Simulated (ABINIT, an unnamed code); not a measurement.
Two runs on AlGaN2 (P3m1).

It takes space group P3m1 (No. 156, trigonal). Conventional cell: a = 3.145 Å, b = 3.145 Å, c = 5.097 Å, α = 90.00°, β = 90.00°, γ = 120.00°. Nearest to Al lie 4 N at 1.89 to 1.90 Å. Ga has 4 N at 1.93 to 1.96 Å nearest. Nearest to N lie 3 Al at 1.90 Å and 1 Ga at 1.96 Å. N has 1 Al at 1.89 Å and 3 Ga at 1.93 Å nearest. Farther neighbours and most contacts between anions are not listed.

```xyz
4
Lattice="3.1453 0.0000 0.0000 -1.5726 2.7239 0.0000 0.0000 0.0000 5.0969" Properties=species:S:1:pos:R:3 pbc="T T T"
Al    0.0000    0.0000    5.0931
Ga    1.5726    0.9080    2.5340
N     1.5726    0.9080    0.5699
N     0.0000    0.0000    3.2017
```

The cell and positions are those that the Materials Project relaxed with its own functionals (PBE, PBE+U or r2SCAN), kept fixed.

The first (ABINIT, G0W0 on LDA, norm-conserving files, 3×3×2 mesh, 41 bands, screening to 114.3 eV, Godby-Needs plasmon pole) moved the gap on the mesh from 2.92 eV to 3.80 eV.

Question: What gap does the second give (ABINIT, G0W0 on LDA, norm-conserving files, 3×3×2 mesh, 41 bands, screening to 114.3 eV, contour deformation)?

3.78 eV, that is −0.01 eV from the first. These two treatments agree here; that need not hold for other pole counts or grids.

In the G0W0 run levels were corrected at 1 k point alone, so a gap called «on the mesh» is the least over those, and an edge elsewhere would be missed.

The 3×3×2 mesh is coarse for this cell, which bears on the long-range parts of exchange and screening.

Measured cost of this study's runs, whether or not they are used above (ABINIT, LDA, AlGaN2, 4 atoms, cutoff 36 Ha), all on 1 thread of Arm Neoverse N1, shared host:

| run | k-mesh | bands | screening cutoff | frequencies | wall time |
| --- | --- | --- | --- | --- | --- |
| SCF | 6×6×4 | – | – | – | 89 s |
| states at fixed density | 3×3×2 | 91 | – | – | 68 s |
| screening | 3×3×2 | 41 | 4.2 Ha | plasmon pole | 17 s |
| G0W0 self-energy | 3×3×2 | 41 | 4.2 Ha | plasmon pole | 6.2 s |
| screening | 3×3×2 | 41 | 4.2 Ha | – | 20 s |
| G0W0 self-energy | 3×3×2 | 41 | 4.2 Ha | contour deformation | 5.6 s |

Each time is that of one step. Some steps read the files of earlier runs, which need not all be listed here.

[Paths, hosts, dates, memory and timing lines, banners, echoed tables and standing remarks are left out of the program output.]

[Logs are printed without paths, hosts, clocks, repeated set-up lines and the standing remarks that a program may print on its own settings, such as how far it seeks lower states.]

[Runs of the session that timed out or met a known fault of the program may be left out.]

[Hosts, paths, dates, database ids (printed as entryN), source tags and the programs' standing remarks are cut or masked in the printed files.]

[G0W0 gaps are taken among the corrected bands and points alone; a level outside them can change the order at an edge.]

[Where the unnamed code stands beside ABINIT at settings called matched, ABINIT's density can come from a denser mesh and the files from another edition; pairs whose starting gaps differed by over 0.03 eV were left out, so agreement reads better than it is.]
